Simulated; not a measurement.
Records of electronic-structure calculations.

```
! title: Zr3Si2 (P4/mbm): relaxation for a chemical potential
! method: plane-wave PAW DFT, r2SCAN; relaxation of a reference phase for chemical potentials; PAW set soft_1
! program: unnamed code
! settings: cutoff 500 eV, 6×6×10 k-mesh, smearing width 0.05 eV, PAW set soft 1
! cost: 1 run, 59 s in all on 4 threads of Arm Neoverse V2, shared host (the runs of this entry)
! formation energy from Zr (hcp) and Si (diamond): -0.936 eV/atom
! volume per atom, start and end: 18.74 and 18.73 Å³
! cell vectors at the end, lengths: 7.109, 7.109, 3.706 Å
CELL_PARAMETERS angstrom
7.10866 0.00000 0.00000
0.00000 7.10866 0.00000
0.00000 0.00000 3.70620
ATOMIC_POSITIONS crystal
Zr 0.17396 0.67396 0.50000
Zr 0.82604 0.32604 0.50000
Zr 0.32604 0.17396 0.50000
Zr 0.67396 0.82604 0.50000
Zr 0.00000 0.00000 0.00000
Zr 0.50000 0.50000 0.00000
Si 0.62186 0.12186 0.00000
Si 0.37814 0.87814 0.00000
Si 0.87814 0.62186 0.00000
Si 0.12186 0.37814 0.00000
```

[Logs are printed without paths, hosts, clocks, repeated set-up lines and the standing remarks that a program may print on its own settings, such as how far it seeks lower states.]

[Hosts, paths, dates, database ids (printed as entryN), source tags and the programs' standing remarks are cut or masked in the printed files.]
